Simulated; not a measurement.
# V_Sr-H in SrO (Fm-3m), charge +1

Wanted: the geometry of V_Sr-H at charge +1 in SrO (Fm-3m), and the states that it brings. We take a cell of 54 host atoms with 1 Sr taken out and 1 H put in.

Program: an electronic-structure code. Level of theory: plane-wave PAW DFT, r2SCAN; relaxation and single points of a defect supercell at fixed charge in a uniform background. Results are calculated unless marked as measured.

### 1. Set-up

The cell holds 54 atoms: 26 Sr, 27 O and 1 H. Its edges and angles: a = 10.947 Å, b = 10.947 Å, c = 10.947 Å, α = 60.0°, β = 60.0°, γ = 60.0°. It derives from SrO (space group Fm-3m). Nearest the centre at fractional (0.500, 0.500, 0.500): H54 at 1.58 Å, O29 at 2.58 Å, O47 at 2.58 Å, O45 at 2.58 Å, O35 at 2.58 Å, O51 at 2.58 Å, O33 at 2.58 Å, Sr11 at 3.65 Å. The cell carries charge +1.

Structure file:

```xyz
54
Lattice="0.0000 7.7404 7.7404 7.7404 0.0000 7.7404 7.7404 7.7404 0.0000" Properties=species:S:1:pos:R:3 pbc="T T T"
Sr    2.5801    2.5801    2.5801
O     0.0000    0.0000    0.0000
Sr    5.1603    5.1603    2.5801
O     2.5801    2.5801    0.0000
Sr    7.7404    7.7404    2.5801
O     5.1603    5.1603    0.0000
Sr    5.1603    2.5801    5.1603
O     2.5801    0.0000    2.5801
Sr    7.7404    5.1603    5.1603
O     5.1603    2.5801    2.5801
Sr   10.3205    7.7404    5.1603
O     7.7404    5.1603    2.5801
Sr    7.7404    2.5801    7.7404
O     5.1603    0.0000    5.1603
Sr   10.3205    5.1603    7.7404
O     7.7404    2.5801    5.1603
Sr   12.9007    7.7404    7.7404
O    10.3205    5.1603    5.1603
Sr    2.5801    5.1603    5.1603
O     0.0000    2.5801    2.5801
Sr    5.1603    7.7404    5.1603
O     2.5801    5.1603    2.5801
Sr    7.7404   10.3205    5.1603
O     5.1603    7.7404    2.5801
Sr    5.1603    5.1603    7.7404
O     2.5801    2.5801    5.1603
O     5.1603    5.1603    5.1603
Sr   10.3205   10.3205    7.7404
O     7.7404    7.7404    5.1603
Sr    7.7404    5.1603   10.3205
O     5.1603    2.5801    7.7404
Sr   10.3205    7.7404   10.3205
O     7.7404    5.1603    7.7404
Sr   12.9007   10.3205   10.3205
O    10.3205    7.7404    7.7404
Sr    2.5801    7.7404    7.7404
O     0.0000    5.1603    5.1603
Sr    5.1603   10.3205    7.7404
O     2.5801    7.7404    5.1603
Sr    7.7404   12.9007    7.7404
O     5.1603   10.3205    5.1603
Sr    5.1603    7.7404   10.3205
O     2.5801    5.1603    7.7404
Sr    7.7404   10.3205   10.3205
O     5.1603    7.7404    7.7404
Sr   10.3205   12.9007   10.3205
O     7.7404   10.3205    7.7404
Sr    7.7404    7.7404   12.9007
O     5.1603    5.1603   10.3205
Sr   10.3205   10.3205   12.9007
O     7.7404    7.7404   10.3205
Sr   12.9007   12.9007   12.9007
O    10.3205   10.3205   10.3205
H     7.7404    9.3220    7.7404
```

The host's dielectric constants go in as inputs: 3.86 for the electrons alone, 21.43 with the ions, computed on the host (DFPT, PBEsol, on the r2SCAN cell), and a cell off the functional's own equilibrium shifts the ionic part.

The cell's shortest repeat is 10.9 Å.

### 2. Relaxing the atoms, r2SCAN

Random displacements of about 0.05 Å break the site symmetry at the start, so that the relaxation can reach a distorted minimum if there is one. Forces are taken at one point at (¼, ¼, ¼). The cell holds 1 electron fewer than the neutral one, with a uniform background that keeps it neutral on the whole.

A first try with fixed occupations did not converge (100 cycles in all, 57 s). This run has a Fermi–Dirac width of 0.01 eV.

File qp1.relax_smeared/input.yaml:

```yaml
crystal:
  lattice:
    - [0.0, 2.58013597, 2.58013597]
    - [2.58013597, 0.0, 2.58013597]
    - [2.58013597, 2.58013597, 0.0]
  atoms:
    - { symbol: Sr, position: [0.5, 0.5, 0.5] }
    - { symbol: O, position: [0.0, 0.0, 0.0] }
  supercell: [3, 3, 3]
  defects:
    - { vacancy: 26 }
    - { interstitial: { symbol: H, position: [0.602162, 0.397838, 0.602162] } }
total_charge: 1
basis:
  ecutwfc: 500
  xc_grid: 2
hamiltonian:
  xc: r2scan
  pseudopotentials: { kind: paw, paw: { folder: soft_1 } }
kpoints:
  mp_grid: { grid: [1, 1, 1], shift: [0.25, 0.25, 0.25] }
scf:
  occupations: { method: fermi_dirac, width: 0.01 }
  max_iter: 100
output:
  forces: true
  charged_corrections:
    epsilon: 3.86
    static_epsilon: 21.43
    defect_position: [0.5, 0.5, 0.5]
relax:
  f_tol: 0.02
  max_steps: 80
  random_displacement: { amplitude: 0.05, seed: 5209 }
checkpoint:
  write: "../qp1.relax_smeared.run"
  compress: false
  write_wavefunctions: true
  write_every: 100000
```

The run is started by

```
$ dft run input.yaml --threads 8 --pin off --max-ram 15073MiB --backend cpu --events-out ev --progress --plain --runs-dir out
```

Numbers of over 12 decimals in the logs are rounded to 6 here.

What it wrote:

```text
[... repeated set-up lines and file paths are left out, and long positions are rounded to six places ...]
Engine: dft, aarch64-unknown-linux-gnu
Pseudopotentials: kind: paw
Pseudopotential: Sr, paw, valence charge 10, recommended cutoff 500 eV (meta_gga), soft_1/Sr.paw
Pseudopotential: O, paw, valence charge 6, recommended cutoff 500 eV (meta_gga), soft_1/O.paw
Pseudopotential: H, paw, valence charge 1, recommended cutoff 500 eV (meta_gga), soft_1/H.paw
Functional definition: r2SCAN
  parameter k0 = 0.174
  parameter k1 = 0.065
  parameter a1 = 4.9479
  exchange = r2scan_x(k0 = k0, k1 = k1, a1 = a1)
  correlation = r2scan_c
Crystal: 54 atoms, lattice volume = 927.516 Å³
Basis set: ecut = 500 eV, 23505 PW (Γ), exchange–correlation on 160×160×160 points (8 copies of the dense FFT grid, shifted against one another)
Bands: 265, of which v1, the nominal top of the filled ones, is band 211 counted from 1 (210 counted from 0)
Symmetry: 1 space group operations
k-points: 1
Non-local potential: Sr, projectors of the file, l = 0: 3, l = 1: 2, l = 2: 2
Non-local potential: O, projectors of the file, l = 0: 2, l = 1: 2, l = 2: 1
Non-local potential: H, projectors of the file, l = 0: 2, l = 1: 1
PAW form: soft (Blöchl's): semilocal exchange-correlation on the pseudo side does not see the compensation charge
PAW frozen core: Sr, regenerated for the run's functional (the file was generated under x = pbe(κ = 0.804, μ = 0.219515), c = pbe(β = 0.066725))
PAW frozen core: O, regenerated for the run's functional (the file was generated under x = pbe(κ = 0.804, μ = 0.219515), c = pbe(β = 0.066725))
PAW one-centre angular grid: Sr, 302 points (default); XC on 160 Gauss nodes
PAW one-centre angular grid: O, 302 points (default); XC on 160 Gauss nodes
PAW one-centre angular grid: H, 302 points (default); XC on 160 Gauss nodes
Initial density: superposition of atomic densities (chi_scale 0.1, normalization cell, long waves kept (reshape's long-wave potential 0.28 eV rms))
Initial wavefunctions: pseudopotential atomic-orbital guess
Functional: x = r2scan, c = r2scan; τ floored in thin density (d = 2e-4 eV/Å³)
SCF iter   1: F=—  HF=-107897.006108 eV  |F-HF|=—  |Δ(HF+E_count)|=         —  Δρ=7.79e-2  dr2=6.18e1  dr2_τ=2.33e0  ethr=3.10e-3  ⟨swp⟩=10.0  Hψ=1534  notcnv=0  defer=43
preconditioner: auto → Resta (q_TF=auto, 2.393 Å⁻¹)  ε∞=3.3  [insulator: Δε(μ)=0.061 eV  Ē_g=15.419 eV  σ=0.010 eV  W_gap=0.91  n_scr=180 (ndim 8)  ℏωp=23.5 eV  f_vac=0.001  D(μ)=17.09/eV (n_scr^D=112)  ε∞_Penn≈3.3]
SCF iter   2: F=—  HF=-107894.200068 eV  |F-HF|=—  |Δ(HF+E_count)|=    2.81e0  Δρ=4.77e-2  dr2=2.64e1  dr2_τ=2.51e0  ethr=3.10e-3  ⟨swp⟩=4.0  Hψ=670  notcnv=0  defer=46
SCF iter   3: F=—  HF=-107892.020113 eV  |F-HF|=—  |Δ(HF+E_count)|=    2.18e0  Δρ=3.81e-2  dr2=1.76e1  dr2_τ=1.15e0  ethr=3.10e-3  ⟨swp⟩=3.0  Hψ=487  notcnv=0  defer=46
SCF iter   4: F=—  HF=-107892.350706 eV  |F-HF|=—  |Δ(HF+E_count)|=   3.31e-1  Δρ=2.98e-2  dr2=1.05e1  dr2_τ=8.53e-1  ethr=3.10e-3  ⟨swp⟩=3.0  Hψ=505  notcnv=0  defer=46
SCF iter   5: F=—  HF=-107893.542146 eV  |F-HF|=—  |Δ(HF+E_count)|=    1.19e0  Δρ=4.51e-2  dr2=2.85e1  dr2_τ=1.10e0  ethr=2.50e-3  ⟨swp⟩=2.0  Hψ=308  notcnv=0  defer=46  recentre
SCF iter   6: F=—  HF=-107891.983290 eV  |F-HF|=—  |Δ(HF+E_count)|=    1.56e0  Δρ=2.17e-2  dr2=5.79e0  dr2_τ=1.89e-1  ethr=2.50e-3  ⟨swp⟩=3.0  Hψ=381  notcnv=0  defer=46
SCF iter   7: F=—  HF=-107891.656625 eV  |F-HF|=—  |Δ(HF+E_count)|=   3.27e-1  Δρ=1.48e-2  dr2=3.12e0  dr2_τ=4.91e-2  ethr=1.37e-3  ⟨swp⟩=1.0  Hψ=305  notcnv=0  defer=46
SCF iter   8: F=—  HF=-107893.041281 eV  |F-HF|=—  |Δ(HF+E_count)|=    1.38e0  Δρ=3.38e-2  dr2=1.50e1  dr2_τ=7.15e-1  ethr=7.38e-4  ⟨swp⟩=4.0  Hψ=401  notcnv=0  defer=46  recentre
SCF iter   9: F=—  HF=-107891.669653 eV  |F-HF|=—  |Δ(HF+E_count)|=    1.37e0  Δρ=1.77e-2  dr2=4.24e0  dr2_τ=1.56e-1  ethr=7.38e-4  ⟨swp⟩=3.0  Hψ=386  notcnv=0  defer=46
SCF iter  10: F=—  HF=-107891.596267 eV  |F-HF|=—  |Δ(HF+E_count)|=   7.34e-2  Δρ=1.68e-2  dr2=3.69e0  dr2_τ=1.24e-1  ethr=7.38e-4  ⟨swp⟩=1.0  Hψ=305  notcnv=0  defer=46
SCF iter  11: F=—  HF=-107891.562681 eV  |F-HF|=—  |Δ(HF+E_count)|=   3.36e-2  Δρ=1.49e-2  dr2=3.40e0  dr2_τ=1.15e-1  ethr=7.38e-4  ⟨swp⟩=1.0  Hψ=219  notcnv=0  defer=46
SCF iter  12: F=—  HF=-107891.528560 eV  |F-HF|=—  |Δ(HF+E_count)|=   3.41e-2  Δρ=1.26e-2  dr2=2.40e0  dr2_τ=8.24e-2  ethr=7.38e-4  ⟨swp⟩=1.0  Hψ=219  notcnv=0  defer=46
SCF iter  13: F=—  HF=-107891.485586 eV  |F-HF|=—  |Δ(HF+E_count)|=   4.30e-2  Δρ=6.42e-3  dr2=5.60e-1  dr2_τ=1.93e-2  ethr=5.68e-4  ⟨swp⟩=1.0  Hψ=219  notcnv=0  defer=46
SCF iter  14: F=—  HF=-107891.519666 eV  |F-HF|=—  |Δ(HF+E_count)|=   3.41e-2  Δρ=1.50e-2  dr2=3.07e0  dr2_τ=1.05e-1  ethr=1.33e-4  ⟨swp⟩=2.0  Hψ=306  notcnv=0  defer=46  recentre
SCF iter  15: F=—  HF=-107891.489155 eV  |F-HF|=—  |Δ(HF+E_count)|=   3.05e-2  Δρ=7.80e-3  dr2=8.31e-1  dr2_τ=2.57e-2  ethr=1.33e-4  ⟨swp⟩=1.0  Hψ=305  notcnv=0  defer=46
SCF iter  16: F=—  HF=-107891.470641 eV  |F-HF|=—  |Δ(HF+E_count)|=   1.85e-2  Δρ=4.57e-3  dr2=2.74e-1  dr2_τ=8.17e-3  ethr=1.33e-4  ⟨swp⟩=1.0  Hψ=219  notcnv=0  defer=46
SCF iter  17: F=—  HF=-107891.468427 eV  |F-HF|=—  |Δ(HF+E_count)|=   2.21e-3  Δρ=3.42e-3  dr2=1.72e-1  dr2_τ=5.81e-3  ethr=6.49e-5  ⟨swp⟩=1.0  Hψ=219  notcnv=0  defer=46
SCF iter  18: F=—  HF=-107891.465262 eV  |F-HF|=—  |Δ(HF+E_count)|=   3.16e-3  Δρ=1.58e-3  dr2=2.58e-2  dr2_τ=2.13e-3  ethr=4.08e-5  ⟨swp⟩=1.0  Hψ=219  notcnv=0  defer=46
SCF iter  19: F=—  HF=-107891.465186 eV  |F-HF|=—  |Δ(HF+E_count)|=   7.68e-5  Δρ=1.56e-3  dr2=3.19e-2  dr2_τ=9.15e-4  ethr=6.11e-6  ⟨swp⟩=1.0  Hψ=219  notcnv=0  defer=46
SCF iter  20: F=—  HF=-107891.464796 eV  |F-HF|=—  |Δ(HF+E_count)|=   3.90e-4  Δρ=1.03e-3  dr2=1.32e-2  dr2_τ=5.32e-4  ethr=6.11e-6  ⟨swp⟩=1.0  Hψ=219  notcnv=0  defer=46
SCF iter  21: F=—  HF=-107891.464608 eV  |F-HF|=—  |Δ(HF+E_count)|=   1.87e-4  Δρ=3.45e-4  dr2=1.52e-3  dr2_τ=5.25e-5  ethr=3.13e-6  ⟨swp⟩=1.0  Hψ=219  notcnv=0  defer=46
SCF iter  22: F=—  HF=-107891.466362 eV  |F-HF|=—  |Δ(HF+E_count)|=   1.75e-3  Δρ=5.98e-4  dr2=4.62e-3  dr2_τ=1.73e-4  ethr=3.61e-7  ⟨swp⟩=2.0  Hψ=292  notcnv=0  defer=46  recentre
SCF iter  23: F=—  HF=-107891.466316 eV  |F-HF|=—  |Δ(HF+E_count)|=   4.58e-5  Δρ=2.11e-4  dr2=6.24e-4  dr2_τ=2.67e-5  ethr=3.61e-7  ⟨swp⟩=1.0  Hψ=219  notcnv=0  defer=46
SCF iter  24: F=—  HF=-107891.466313 eV  |F-HF|=—  |Δ(HF+E_count)|=   2.93e-6  Δρ=1.13e-4  dr2=1.54e-4  dr2_τ=7.20e-6  ethr=1.48e-7  ⟨swp⟩=2.0  Hψ=225  notcnv=0  defer=46
[...]
SCF 1 converged in 28 iterations: F = -107891.466313 eV  dr2 = 9.91e-6
  greatest PAW one-centre occupation: 0.989 electrons in one spin orbital (limit 2), on the Sr atom at site 41 (counted from 0), in its partial waves of l = 0
relax step   1: F+E_penalty+E_count = -107891.46631297 eV  Δ(F+E_penalty+E_count) = +0.000e0 eV  max|allowed force component| = 1.552e0 eV/Å  Δτ_max = 0.0000 Å  (28 SCF iters, dr2 threshold 1.00e-5 eV, accepted)
[... the SCF cycles and remarks between the steps are left out from here to the last step ...]
relax step   2: F+E_penalty+E_count = -107892.60288280 eV  Δ(F+E_penalty+E_count) = -1.137e0 eV  max|allowed force component| = 4.523e-1 eV/Å  Δτ_max = 0.1949 Å  (19 SCF iters, dr2 threshold 1.00e-4 eV, accepted)
relax step   3: F+E_penalty+E_count = -107892.79685979 eV  Δ(F+E_penalty+E_count) = -1.940e-1 eV  max|allowed force component| = 1.201e-1 eV/Å  Δτ_max = 0.0790 Å  (16 SCF iters, dr2 threshold 1.28e-5 eV, accepted)
relax step   4: F+E_penalty+E_count = -107892.80376578 eV  Δ(F+E_penalty+E_count) = -6.906e-3 eV  max|allowed force component| = 2.097e-1 eV/Å  Δτ_max = 0.0332 Å  (13 SCF iters, dr2 threshold 1.02e-6 eV, accepted)
relax step   5: F+E_penalty+E_count = -107892.80520697 eV  Δ(F+E_penalty+E_count) = -1.441e-3 eV  max|allowed force component| = 5.782e-3 eV/Å  Δτ_max = 0.0157 Å  (11 SCF iters, dr2 threshold 3.10e-6 eV, accepted)
iter 1 solved again at ethr=4.10e-10 eV; its pass at ethr=3.10e-3 eV (dr2=1.73e-6 eV) is discarded
SCF iter   1: F=—  HF=-107892.805209 eV  |F-HF|=—  |Δ(HF+E_count)|=         —  Δρ=1.05e-5  dr2=1.74e-6  dr2_τ=1.51e-8  ethr=4.10e-10  ⟨swp⟩=1.0  Hψ=736  notcnv=0  defer=46
SCF iter   2: F=—  HF=-107892.805208 eV  |F-HF|=—  |Δ(HF+E_count)|=   6.17e-8  Δρ=8.86e-6  dr2=1.18e-6  dr2_τ=9.25e-9  ethr=4.10e-10  ⟨swp⟩=1.0  Hψ=219  notcnv=0  defer=46
SCF iter   3: F=—  HF=-107892.805208 eV  |F-HF|=—  |Δ(HF+E_count)|=   5.21e-8  Δρ=8.27e-6  dr2=8.17e-7  dr2_τ=7.38e-9  ethr=2.79e-10  ⟨swp⟩=2.0  Hψ=220  notcnv=0  defer=46
SCF iter   4: F=—  HF=-107892.805208 eV  |F-HF|=—  |Δ(HF+E_count)|=   1.03e-7  Δρ=3.93e-6  dr2=2.50e-7  dr2_τ=2.46e-9  ethr=1.94e-10  ⟨swp⟩=1.0  Hψ=219  notcnv=0  defer=46
SCF iter   5: F=—  HF=-107892.805208 eV  |F-HF|=—  |Δ(HF+E_count)|=   1.38e-8  Δρ=2.57e-6  dr2=1.07e-7  dr2_τ=1.41e-9  ethr=5.92e-11  ⟨swp⟩=2.0  Hψ=221  notcnv=0  defer=46
SCF iter   6: F=-107892.805208 eV  HF=-107892.805208 eV  |F-HF|=3.18e-8  |Δ(HF+E_count)|=   6.82e-9  Δρ=1.40e-6  dr2=3.52e-8  dr2_τ=4.28e-10  ethr=2.37e-11  ⟨swp⟩=5.0  Hψ=749  notcnv=0
SCF 6 converged in 6 iterations: F = -107892.805208 eV  dr2 = 3.52e-8
relax step   6: F+E_penalty+E_count = -107892.80520825 eV  Δ(F+E_penalty+E_count) = -1.282e-6 eV  max|allowed force component| = 5.610e-3 eV/Å  Δτ_max = 0.0000 Å  (6 SCF iters, accepted)
NSCF: frozen V_eff on 1 k-points
the band table was solved once a step of the walk had ended and its energy, with any forces and stress, was formed, with the checks that follow a solve (1274 applications of the Hamiltonian). They found nothing against the state; [...]
iter 1 solved again at ethr=8.55e-12 eV; its pass at ethr=3.10e-3 eV (dr2=3.61e-8 eV) is discarded
SCF iter   1: F=—  HF=-107892.805208 eV  |F-HF|=—  |Δ(HF+E_count)|=         —  Δρ=1.40e-6  dr2=3.52e-8  dr2_τ=4.30e-10  ethr=8.55e-12  ⟨swp⟩=1.0  Hψ=736  notcnv=0
SCF iter   2: F=-107892.805208 eV  HF=-107892.805208 eV  |F-HF|=2.22e-8  |Δ(HF+E_count)|=  6.40e-10  Δρ=1.14e-6  dr2=2.40e-8  dr2_τ=2.12e-10  ethr=8.35e-12  ⟨swp⟩=4.0  Hψ=634  notcnv=0
SCF 7 converged in 2 iterations: F = -107892.805208 eV  dr2 = 2.40e-8
NSCF: frozen V_eff on 1 k-points
the band table was solved once a step of the walk had ended and its energy, with any forces and stress, was formed, with the checks that follow a solve (950 applications of the Hamiltonian). They found nothing against the state; [...]
SCF converged after 2 iterations
Free energy (F): -107892.805208 eV
Harris-Foulkes:  -107892.805208 eV  (|F-HF|=2.22e-8)
Internal energy: -107892.777852 eV  (E = F + TS)
E sigma→0 (E₀):  -107892.791530 eV
Entropy (-TS):   -0.027357 eV (-0.507 meV/atom)
Fermi energy:    7.001255 eV
--- Per-component energies (eV) ---
  E_band       = -2032.288589
  E_kinetic    = 10708.924299
  E_local      = -24404.956284  (includes V_loc(G=0)·N_el)
  E_nonlocal   = 7441.993151
  E_hartree    = 6701.816778
  E_xc         = -6256.422116
  E_vxc        = -7268.709598  (∫ρ·V_xc dr)
  E_paw        = -74947.054660  (= ΣΔE_a)
  E_vpaw       = -2332.399425  (= ΣTr[D̂ρ^β])
  E_aug_tail   = 0.007199  (compensation charges beyond the density's cutoff)
  E_vtau       = 419.217750  (kinetic-family band-sum trace: ∫τ·v_τ [+ j·A + Jᵃ·Aᵃ] dr)
  E_ewald      = -27132.426867
  E_core_change = -4.659352  (= ΣΔE_core)
  E_smearing   = -0.027357  (= −TS)
  E_closure    = 0.000000  (closes the sum)
  E_deformation_potential = 18.033103  (in the stress; not in F)
  Σ components = -107892.805208   (vs F -107892.805208, Δ=0.00e0)
--- Forces (eV/Å), atoms counted from 1 ---
  atom   1  Sr    -0.00154182     0.00007758    -0.00271290
  atom   2  O     -0.00010793    -0.00438167     0.00025398
  [... 6 atoms left out ...]
  atom   9  Sr    -0.00055894    -0.00327086    -0.00102615
  [... 1 atom left out ...]
  atom  11  Sr     0.00199681    -0.00076958    -0.00129669
  [... 3 atoms left out ...]
  atom  15  Sr     0.00158365    -0.00382707     0.00062099
  [... 13 atoms left out ...]
  atom  29  O     -0.00025868     0.00086871     0.00476668
  [... 3 atoms left out ...]
  atom  33  O     -0.00105451     0.00470224     0.00005965
  [... 1 atom left out ...]
  atom  35  O     -0.00285343    -0.00028011     0.00041751
  [... 9 atoms left out ...]
  atom  45  O      0.00361614    -0.00102101    -0.00111125
  [... 1 atom left out ...]
  atom  47  O      0.00178204     0.00396141    -0.00232650
  [... 3 atoms left out ...]
  atom  51  O      0.00077573    -0.00114471    -0.00345004
  [... 2 atoms left out ...]
  atom  54  H     -0.00085014     0.00176510    -0.00212240
  max |Σ_I F_I| component: 9.93e-3 eV/Å
--- Charged-cell corrections in eV (Makov–Payne, q = +1.000 e, ε = 21.430) ---
  F (periodic)     = -107892.805208  (uncorrected; the corrections below are reported, never added to it)
  E_corr1          = +0.099502  (monopole, q²α_M/2εL)
  F Makov-Payne    = -107892.705706  (F + E_corr1; no measured alignment; for a localised charge, not one spread in a band: unchecked)
  no potential alignment in this run, which stands beside a crystal: run the host's input off dft write-host-input, and read the two finished runs by dft place-levels (neither reads a slab, a wire or a sheet, whose cell leaves a vacuum)
--- Band table (eV) ---
  k-point 0: bands = ["-26.3775", "-26.2246", "-26.1966", "-26.1902", [... 257 left out ...] "15.1441", "15.2271", "15.2519", "15.2917"]
--- Relaxed structure (6 steps of the walk, 6 accepted, 0 SCFs on fresh bases) ---
  F+E_penalty+E_count = -107892.80520825 eV   max|allowed force component| = 5.610e-3 eV/Å
  atoms:
    - { symbol: Sr, position: [0.167328, 0.165487, 0.167324] }
    - { symbol: O, position: [-0.004734, 0.005189, -0.004714] }
    [... 6 atoms left out ...]
    - { symbol: Sr, position: [0.175157, 0.500063, 0.500073] }
    [... 1 atom left out ...]
    - { symbol: Sr, position: [0.173671, 0.498769, 0.828838] }
    [... 3 atoms left out ...]
    - { symbol: Sr, position: [0.175443, 0.824475, 0.500227] }
    [... 13 atoms left out ...]
    - { symbol: O, position: [0.321858, 0.318465, 0.681864] }
    [... 3 atoms left out ...]
    - { symbol: O, position: [0.319835, 0.680303, 0.319873] }
    [... 1 atom left out ...]
    - { symbol: O, position: [0.321699, 0.678304, 0.682003] }
    [... 9 atoms left out ...]
    - { symbol: O, position: [0.681886, 0.318464, 0.321898] }
    [... 1 atom left out ...]
    - { symbol: O, position: [0.663618, 0.336524, 0.663465] }
    [... 3 atoms left out ...]
    - { symbol: O, position: [0.682001, 0.678306, 0.321707] }
    [... 2 atoms left out ...]
    - { symbol: H, position: [0.600934, 0.398954, 0.600717] }
```

The job ended after 96 s (8 threads of Arm Neoverse V2, shared host; peak memory 2.3 GiB; 12 min of CPU time).

Step by step:

| step | energy less that of the first step (eV) | largest force component (eV/Å) |
| --- | --- | --- |
| 1 | 0.0000 | 1.5518 |
| 2 | -1.1366 | 0.4523 |
| 3 | -1.3305 | 0.1201 |
| 4 | -1.3375 | 0.2097 |
| 5 | -1.3389 | 0.0058 |
| 6 | -1.3389 | 0.0056 |

The atoms that moved most (Å, from the sites as typed, ahead of the random displacement):

| atom | dx | dy | dz | length |
| --- | --- | --- | --- | --- |
| O33 | 0.001 | -0.210 | 0.001 | 0.210 |
| O35 | 0.208 | 0.027 | 0.000 | 0.210 |
| O51 | 0.000 | 0.027 | 0.208 | 0.210 |
| O29 | 0.002 | 0.027 | -0.204 | 0.206 |
| O45 | -0.204 | 0.028 | 0.002 | 0.206 |
| Sr30 | -0.001 | 0.068 | -0.067 | 0.096 |
| Sr15 | -0.067 | 0.068 | -0.001 | 0.096 |
| Sr25 | 0.066 | 0.065 | 0.000 | 0.093 |

The largest force component ends at 0.0056 eV/Å, within the tolerance of 0.02 eV/Å. The energy fell by 1.34 eV, counted from the randomly displaced start.

The atoms nearest to the centre after the run:

| atom | distance (Å) |
| --- | --- |
| H54 | 1.561 |
| O47 | 2.532 |
| O45 | 2.784 |
| O29 | 2.784 |
| O33 | 2.789 |
| O35 | 2.789 |
| O51 | 2.789 |
| Sr30 | 3.552 |
| Sr15 | 3.552 |
| Sr25 | 3.555 |
| Sr9 | 3.555 |
| Sr21 | 3.581 |
| Sr32 | 3.584 |
| Sr42 | 3.586 |
| Sr11 | 3.586 |

Neighbours of the added atoms: H54: O47 0.97, Sr38 2.84, Sr44 2.84 Å.

(Part 1 of 2 ends here.)

[Logs are printed without paths, hosts, clocks, repeated set-up lines and the standing remarks that a program may print on its own settings, such as how far it seeks lower states.]

[Hosts, paths, dates, database ids (printed as entryN), source tags and the programs' standing remarks are cut or masked in the printed files.]

[A defect's name tells the site on which it was built; relaxed atoms can leave that site.]

[For some hosts the program warned that the k-mesh of the response run may be too coarse for force constants and the static dielectric constant; such warnings are not shown here.]
